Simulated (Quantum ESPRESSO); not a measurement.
# Irreducible k-points of a Γ-centred 8×8×8 mesh for zinc-blende AlN

A band-structure program solves for the electrons at each point of a mesh in reciprocal space, but it can skip points that symmetry makes equivalent. Anyone planning a calculation on zinc-blende AlN (space group F-43m) therefore wants to know how many points of a Γ-centred 8×8×8 mesh really have to be computed.

| quantity | symbol | value | unit | origin |
| --- | --- | --- | --- | --- |
| divisions along reciprocal vector 1 | $n_1$ | 8 | – | setting of the run |
| divisions along reciprocal vector 2 | $n_2$ | 8 | – | setting of the run |
| divisions along reciprocal vector 3 | $n_3$ | 8 | – | setting of the run |
| order of the point group | $∣P∣$ | 24 | – | from the space group |
| order of the group acting on k (point group with k → −k added) | $∣G∣$ | 48 | – | from the space group |
| mesh points with k ≡ −k | $F(I)$ | 8 | – | 2 for each even division and 1 for each odd one, multiplied |

## A student's solution (contains a mistake)

> The mesh has $N = 8\times 8\times 8 = 512$ points. The point group of the crystal has 24 operations, and each carries a k-point into another with the same energies. A general point therefore has 24 equivalent images, and the number of inequivalent points is roughly
>
> $$\frac{N}{|P|} = \frac{512}{24} = 21.3$$
>
> Points on axes and mirror planes have fewer images, so the true number is somewhat higher.

*The rest is the tutor's commentary.*

## Time reversal links k and −k

The last sentence of the solution is right, but the group is too small. A point operation $R$ of the crystal turns a Bloch state at $\mathbf k$ into one at $R\mathbf k$ with the same energy. In a non-magnetic crystal, time reversal also turns a state at $\mathbf k$ into one at $-\mathbf k$. Hence

$$E_n(R\mathbf k)=E_n(\mathbf k),\qquad E_n(-\mathbf k)=E_n(\mathbf k).$$

The second relation needs no inversion centre. Zinc-blende has none, so $\mathbf k\to-\mathbf k$ is a new operation and doubles the group to $|G| = 48$.

One mesh point would have shown the omission. The reciprocal vectors $\mathbf b_1,\mathbf b_2,\mathbf b_3$ and $\mathbf b_4=-(\mathbf b_1+\mathbf b_2+\mathbf b_3)$ point to the corners of a regular tetrahedron, and the 24 operations of the crystal are the 24 permutations of these corners. The images of $\mathbf b_1/8$ are thus the four points $\mathbf b_i/8$. The point $-\mathbf b_1/8$ is not among them, although it has the same energies.

The rough estimate becomes

$$\frac{N}{|G|}=\frac{512}{48}=10.7$$

This is a lower bound, because no point can have more than 48 images.

## Counting the points that stay in place

For the exact number, count all pairs $(R,\mathbf k)$ for which $R\mathbf k$ equals $\mathbf k$ up to a reciprocal-lattice vector. Sorted by operation, there are $\sum_R F(R)$ of them, where $F(R)$ is the number of mesh points that $R$ leaves in place. Sorted by point, a $\mathbf k$ with $s$ distinct images is left in place by $|G|/s$ operations, so each set of $s$ equivalent points contributes $|G|$ pairs. Equating the two counts gives Burnside's lemma:

$$N_{\mathrm{irr}}=\frac{1}{|G|}\sum_R F(R)$$

To find $F(R)$, write $\mathbf k=(m_1\mathbf b_1+m_2\mathbf b_2+m_3\mathbf b_3)/8$, with the integers $m_i$ taken modulo 8. Every operation of $G$ permutes the four vectors $\mathbf b_i$, with or without a change of all signs. One example of each type is enough:

| operation | image of $(m_1,m_2,m_3)$ | condition for a fixed point, modulo 8 |
| --- | --- | --- |
| mirror, of the crystal (6) | $(m_2,\;m_1,\;m_3)$ | $m_1=m_2$ |
| mirror, through time reversal (3) | $(m_3-m_2,\;m_3-m_1,\;m_3)$ | $m_1+m_2=m_3$ |
| twofold rotation, of the crystal (3) | $(m_2-m_3,\;m_1-m_3,\;-m_3)$ | $2m_3=0,\;m_1=m_2-m_3$ |
| twofold rotation, through time reversal (6) | $(-m_2,\;-m_1,\;-m_3)$ | $m_1=-m_2,\;2m_3=0$ |
| fourfold rotation | $(m_3,\;m_3-m_1,\;m_3-m_2)$ | $m_1=m_3,\;m_2=0$ |
| inversion | $(-m_1,\;-m_2,\;-m_3)$ | $2m_1=2m_2=2m_3=0$ |
| threefold rotation | $(m_3,\;m_1,\;m_2)$ | $m_1=m_2=m_3$ |
| fourfold rotoinversion | $(-m_3,\;m_1-m_3,\;m_2-m_3)$ | $m_1=-m_3,\;m_2=-2m_3,\;4m_3=0$ |
| threefold rotoinversion | $(-m_3,\;-m_1,\;-m_2)$ | $m_1=-m_3,\;m_2=m_3,\;2m_3=0$ |

A free integer has 8 values, $2m=0$ has the two solutions 0 and 4, and $4m=0$ has four. A mirror, for instance, leaves two integers free and so fixes $8\times8=64$ points. The conditions include points on zone faces that return to themselves only after a reciprocal-lattice vector is subtracted.

operations of G on this mesh, gathered by kind and by the number of mesh points that each leaves in place (from the rotation matrices in the basis of the cell: F counts the solutions of (Rᵀ − 1)k = integer vector on the mesh):

| kind of operation | number of operations | fixed points F of each | product |
| --- | --- | --- | --- |
| identity | 1 | 512 | 512 |
| mirror | 9 | 64 | 576 |
| twofold rotation | 9 | 16 | 144 |
| fourfold rotation | 6 | 8 | 48 |
| inversion | 1 | 8 | 8 |
| threefold rotation | 8 | 8 | 64 |
| fourfold rotoinversion | 6 | 4 | 24 |
| threefold rotoinversion | 8 | 2 | 16 |

The last column adds up to

$$\sum_R F(R)=512+576+144+48+8+64+24+16=1392$$

and the number of inequivalent points is

$$N_{\mathrm{irr}}=\frac{1392}{48}=29$$

## What the symmetry saves

Against the full mesh, the work falls by a factor

$$\frac{N}{N_{\mathrm{irr}}}=\frac{512}{29}=17.7$$

which is a share $\eta=17.7/48=0.37$ of the ideal saving.

If the atoms are displaced so that no point operation survives, only time reversal is left. Burnside's lemma then has two terms, the identity and the inversion:

$$N_{\mathrm{TR}}=\frac{N+F(I)}{2}=\frac{512+8}{2}=260$$

## Against the program's own reduction

The reference is the number of points to which Quantum ESPRESSO 7.5 reduced this mesh in a density-functional calculation (PBE) on AlN. The starting structure came from the Materials Project.

| quantity | by hand | reference | unit | hand value less reference |
| --- | --- | --- | --- | --- |
| irreducible k-points, against the number that the program reduced the mesh to | 29 | 29 (a) | – | 0 |
| rough estimate, against the same number | 10.7 | 29 (a) | – | −18.3 (−63 %) |

(a) Full calculation: Quantum ESPRESSO 7.5, DFT, PBE, plane waves, norm-conserving pseudopotentials.

The exact count agrees, as it must if both use the same group. The agreement checks the symmetry bookkeeping and says nothing about the quality of the functional: AlN enters only through its space group and its lack of magnetism.

The rough estimate is low by 18.3 points, and the table of operations shows why. The identity alone contributes $N/|G|$ to Burnside's sum. The mirrors add $576/48=12$ points, the twofold rotations add 3, and all the other operations together add about 3. With $n$ divisions along each vector, the nine mirrors fix $9n^2$ points against $n^3$ for the identity, a ratio of $9/n$. At $n=8$ this exceeds one, so simple division becomes good only when $n$ is much larger than 9.

The comparison would not have exposed the student's mistake. The value 21.3 also lies below 29, and is even closer to it than the correct rough estimate. On a sufficiently dense mesh, however, $N/24$ would overshoot the true count, which tends to $N/48$.

## Planning a run with this number

The cost of a ground-state calculation is nearly proportional to $N_{\mathrm{irr}}$, so the time for one k-point multiplied by 29 gives a usable budget. Such a budget can bear an error of some tens of per cent, but not the rough estimate's shortfall of nearly a factor of three.

Sharing the points among groups of processors requires the exact integer. Four groups would receive 8, 7, 7 and 7 points, and the group with 8 sets the pace.

The count must be repeated whenever the symmetry changes. A general displacement of the atoms raises the cost about ninefold, to 260 points, and a magnetic state that also removes the equivalence of $\mathbf k$ and $-\mathbf k$ can require all 512. The wurtzite phase, the stable form of AlN under ordinary conditions, has a different group and needs its own count.

Measured cost of this study's runs, whether or not they are used above (Quantum ESPRESSO's pw.x, PBE, AlN, 2 atoms, k-mesh 8×8×8, cutoff 72 Ry), all on 8 MPI ranks of Intel Xeon at 2.60GHz (Ice Lake), shared host:

| run | bands | wall time |
| --- | --- | --- |
| SCF | – | 2.1 s |
| states at fixed density | 12 | 1.3 s |

Each time is that of one step. Some steps read the files of earlier runs, which need not all be listed here.
